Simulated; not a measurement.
# Formation energy and levels of the self-interstitial Cu_i (6-fold void) in CuRhO2 (R-3m), part 2 of 2

Aim: at which Fermi levels does Cu_i (6-fold void) in CuRhO2 (R-3m) change its charge? The model is a cell of 24 host atoms with 1 Cu put in.

Place-levels on PBEsol runs: charge-transition levels and formation energies with image-charge correction and potential alignment at the atomic sites; PAW set soft_1.

So far. Step 6 (place-levels, PBEsol, xc grid 3): Under PBEsol the gap is 0.65 eV, (+1/0) 0.78 (outside the gap), (0/−1) 0.74 (outside the gap) (with band filling) eV; the stage before (PBEsol) gave a gap of 0.65 eV and levels within 0.00 eV of these. Step 7 (place-levels, PBEsol, density cutoff ratio 6): Under PBEsol the gap is 0.65 eV, (+1/0) 0.78 (outside the gap), (0/−1) 0.74 (outside the gap) (with band filling) eV; the stage before (PBEsol) gave a gap of 0.65 eV and levels within 0.00 eV of these.

**8. Levels against the band edges, PBEsol, density cutoff ratio 9**

The input, qm1.s3/input.yaml:

```yaml
crystal:
  checkpoint: "../qm1.relax.run"
  host: checkpoint
total_charge: -1
basis:
  ecutwfc: 420
  xc_grid: 2
  ecutrho_ratio: 9
hamiltonian:
  xc: pbesol
  pseudopotentials: { kind: paw, paw: { folder: soft_1 }, xc_functional: pbe }
kpoints:
  mp_grid: { grid: [2, 2, 2], shift: [0.5, 0.5, 0.5] }
scf:
  occupations: { method: fermi_dirac, width: 0.01 }
  max_iter: 100
output:
  forces: true
  eigenvalues: true
  charged_corrections:
    epsilon: [12.56, 12.56, 11.17]
    static_epsilon: [14.32, 14.32, 11.77]
    defect_position: [0.860123, 0.573415, 0.839261]
checkpoint:
  write: "../qm1.s3.run"
  compress: false
  write_wavefunctions: false
  write_every: 100000
```

Wall time 3.1 s (8 threads of AMD EPYC 9B45 (Zen 5), shared host); peak memory 1.5 GiB.

The input, levels.s3.yaml:

```yaml
host:
  run: host.s3.run
states: [qm1.s3.run, q0_M1.s3.run, qp1.s3.run, qm1_M2.s3.run, qp1_M2.s3.run]
geometry_from:
  qm1.s3.run: qm1.relax.run
  q0_M1.s3.run: q0_M1.relax.run
  qp1.s3.run: qp1.relax.run
  qm1_M2.s3.run: qm1_M2.relax.run
  qp1_M2.s3.run: qp1_M2.relax.run
  host.s3.run: host.relax.run
```

Run with:

```bash
dft place-levels levels.s3.yaml -- --threads 8 --pin off --max-ram 15073MiB
```

It took 0.16 s on 8 threads.

Under PBEsol the gap is 0.65 eV, (+1/0) 0.78 (outside the gap), (0/−1) 0.74 (outside the gap) (with band filling) eV; the stage before (PBEsol) gave a gap of 0.65 eV and levels within 0.00 eV of these.

**9. place-levels, PBEsol, SCF threshold 0.01**

qm1.s4/input.yaml, as its differences from qm1.s3/input.yaml of step 8:

```diff
@@ -7,3 +7,2 @@
   xc_grid: 2
-  ecutrho_ratio: 9
 hamiltonian:
@@ -16,2 +15,3 @@
   max_iter: 100
+  convergence: { dr2_threshold: 0.01 }
 output:
@@ -24,3 +24,3 @@
 checkpoint:
-  write: "../qm1.s3.run"
+  write: "../qm1.s4.run"
   compress: false
```

The job ended after 2.7 s (8 threads; peak memory 1.3 GiB; 19 s of CPU time).

The input, levels.s4.yaml:

```yaml
host:
  run: host.s4.run
  levels_from: { run: edges.s4.run }
states: [qm1.s4.run, q0_M1.s4.run, qp1.s4.run, qm1_M2.s4.run, qp1_M2.s4.run]
geometry_from:
  qm1.s4.run: qm1.relax.run
  q0_M1.s4.run: q0_M1.relax.run
  qp1.s4.run: qp1.relax.run
  qm1_M2.s4.run: qm1_M2.relax.run
  qp1_M2.s4.run: qp1_M2.relax.run
  host.s4.run: host.relax.run
```

Run with:

```bash
dft place-levels levels.s4.yaml -- --threads 8 --pin off --max-ram 15073MiB
```

Wall time 0.19 s (8 threads).

Under PBEsol the gap is 0.65 eV, (+1/0) 0.80 (outside the gap), (0/−1) 0.71 (outside the gap) (with band filling) eV; the stage before (PBEsol) gave a gap of 0.65 eV and levels within 0.03 eV of these.

**10. Placing the levels, PBEsol, SCF threshold 0.001**

qm1.s5/input.yaml, as its differences from qm1.s4/input.yaml of step 9:

```diff
@@ -15,3 +15,3 @@
   max_iter: 100
-  convergence: { dr2_threshold: 0.01 }
+  convergence: { dr2_threshold: 0.001 }
 output:
@@ -24,3 +24,3 @@
 checkpoint:
-  write: "../qm1.s4.run"
+  write: "../qm1.s5.run"
   compress: false
```

Wall time 2.6 s (8 threads); peak memory 1.3 GiB.

The input, levels.s5.yaml:

```yaml
host:
  run: host.s5.run
  levels_from: { run: edges.s5.run }
states: [qm1.s5.run, q0_M1.s5.run, qp1.s5.run, qm1_M2.s5.run, qp1_M2.s5.run]
geometry_from:
  qm1.s5.run: qm1.relax.run
  q0_M1.s5.run: q0_M1.relax.run
  qp1.s5.run: qp1.relax.run
  qm1_M2.s5.run: qm1_M2.relax.run
  qp1_M2.s5.run: qp1_M2.relax.run
  host.s5.run: host.relax.run
```

Run with:

```bash
dft place-levels levels.s5.yaml -- --threads 8 --pin off --max-ram 15073MiB
```

Elapsed: 0.21 s, on 8 threads.

Under PBEsol the gap is 0.64 eV, (+1/0) 0.79 (outside the gap), (0/−1) 0.72 (outside the gap) (with band filling) eV; the stage before (PBEsol) gave a gap of 0.65 eV and levels within 0.02 eV of these.

**11. Side by side**

Levels between neighbouring charges, in eV above each run's own valence top:

```tsv
	gap (eV)	(+1/0)	(0/−1)	CPU time a state at this stage (restarts are quicker than cold starts)
PBEsol, 2×2×2 shifted mesh	0.65	0.78	0.74	35 s
accuracy low	0.65	0.78	0.74	40 s
xc grid 3	0.65	0.78	0.74	43 s
density cutoff ratio 6	0.65	0.78	0.74	42 s
density cutoff ratio 9	0.65	0.78	0.74	43 s
SCF threshold 0.01 eV	0.65	0.80	0.71	32 s
SCF threshold 0.001 eV	0.64	0.79	0.72	32 s
```

Cost of the single points in the series (mean over the states), on AMD EPYC 9B45 (Zen 5), shared host:

```tsv
setting	threads	wall time	peak memory (GiB)	SCF cycles	plane waves
accuracy low	8	6.3 s	2.2	19	5395
xc grid 3	8	9.5 s	2.2	19	5395
density cutoff ratio 6	8	7 s	2.3	19	5395
density cutoff ratio 9	8	6 s	2.5	19	5395
SCF threshold 0.01 eV	8	4.5 s	2.2	12	5395
SCF threshold 0.001 eV	8	4.5 s	2.2	13	5395
```

**12. Summary of results**

| Item | Value |
| --- | --- |
| gap of the host | 0.65 eV (PBEsol) |
| level (plus 1/0) | 0.78 eV above the valence top, past the conduction bottom, not a change between lowest states |
| level (0/minus 1) | 0.74 eV above the valence top, past the conduction bottom, not a change between lowest states (1.06 eV above the valence top without the band-filling term) |
| lowest of the charges placed, just above the valence top (0.02 eV) | +1 |
| lowest of the charges placed, just below the conduction bottom (0.02 eV) | +1 |
| lowest formation energy at mid-gap of the charges run, elemental references | 2.44 eV |

Of the charges placed (−1, 0 and +1), +1 is the lowest from 0.02 eV above the valence top to 0.02 eV below the conduction bottom, a gap of 0.65 eV. (+1/0) lies 0.13 eV from a band edge, less than the doubt on such levels. Charges above +1 were not placed, so these runs say nothing of levels that involve them. States placed: +1 at 0 μB and 2 μB; 0 at 1 μB; −1 at 0 μB and 2 μB. Other spin states or structures, where not listed, weren't placed. The program finds carriers beyond a band edge of the host and adds a band-filling term at charge −1 (-0.32 eV); steps to such a charge show no bound level, and a defect level inside a band would be read the same way. Against the last setting (SCF threshold 0.001 eV) the levels differ by up to 0.01 eV at accuracy low, 0.01 eV at xc grid 3, 0.01 eV at density cutoff ratio 6, 0.02 eV at density cutoff ratio 9, 0.02 eV at SCF threshold 0.01 eV; coarse members of the series are not the defect's levels. At charge −1, 0 and +1 the atom put in ends up to 1.1 Å from its starting place, so the name tells the start alone and the levels can join different sites. Going from one point at (¼, ¼, ¼) to a 2×2×2 shifted mesh moves the levels that carry no band-filling term by up to 0.17 eV and formation energies against the elements by up to 0.22 eV; band-filling terms, which differ between samplings, are in these energies. The program doubts the alignment of potentials for at least one state, a sign that the cell is small. Limits: the images are only 5.9 Å apart; PBEsol makes the gap too small and tends to spread out bound carriers; where a gas molecule sets a chemical potential or the host's formation energy, its binding is uncorrected; spin–orbit coupling, which can matter with heavy atoms, is left out; force components of up to 0.21 eV/Å remain in a run at the final settings.

[Logs are printed without paths, hosts, clocks, repeated set-up lines and the standing remarks that a program may print on its own settings, such as how far it seeks lower states.]

[Hosts, paths, dates, database ids (printed as entryN), source tags and the programs' standing remarks are cut or masked in the printed files.]

[Where a table of states has a column of steps, it counts the stored structures, which are thinned; the runs took as many ionic steps or more.]

[A defect's name tells the site on which it was built; relaxed atoms can leave that site.]

[For some hosts the program warned that the k-mesh of the response run may be too coarse for force constants and the static dielectric constant; such warnings are not shown here.]
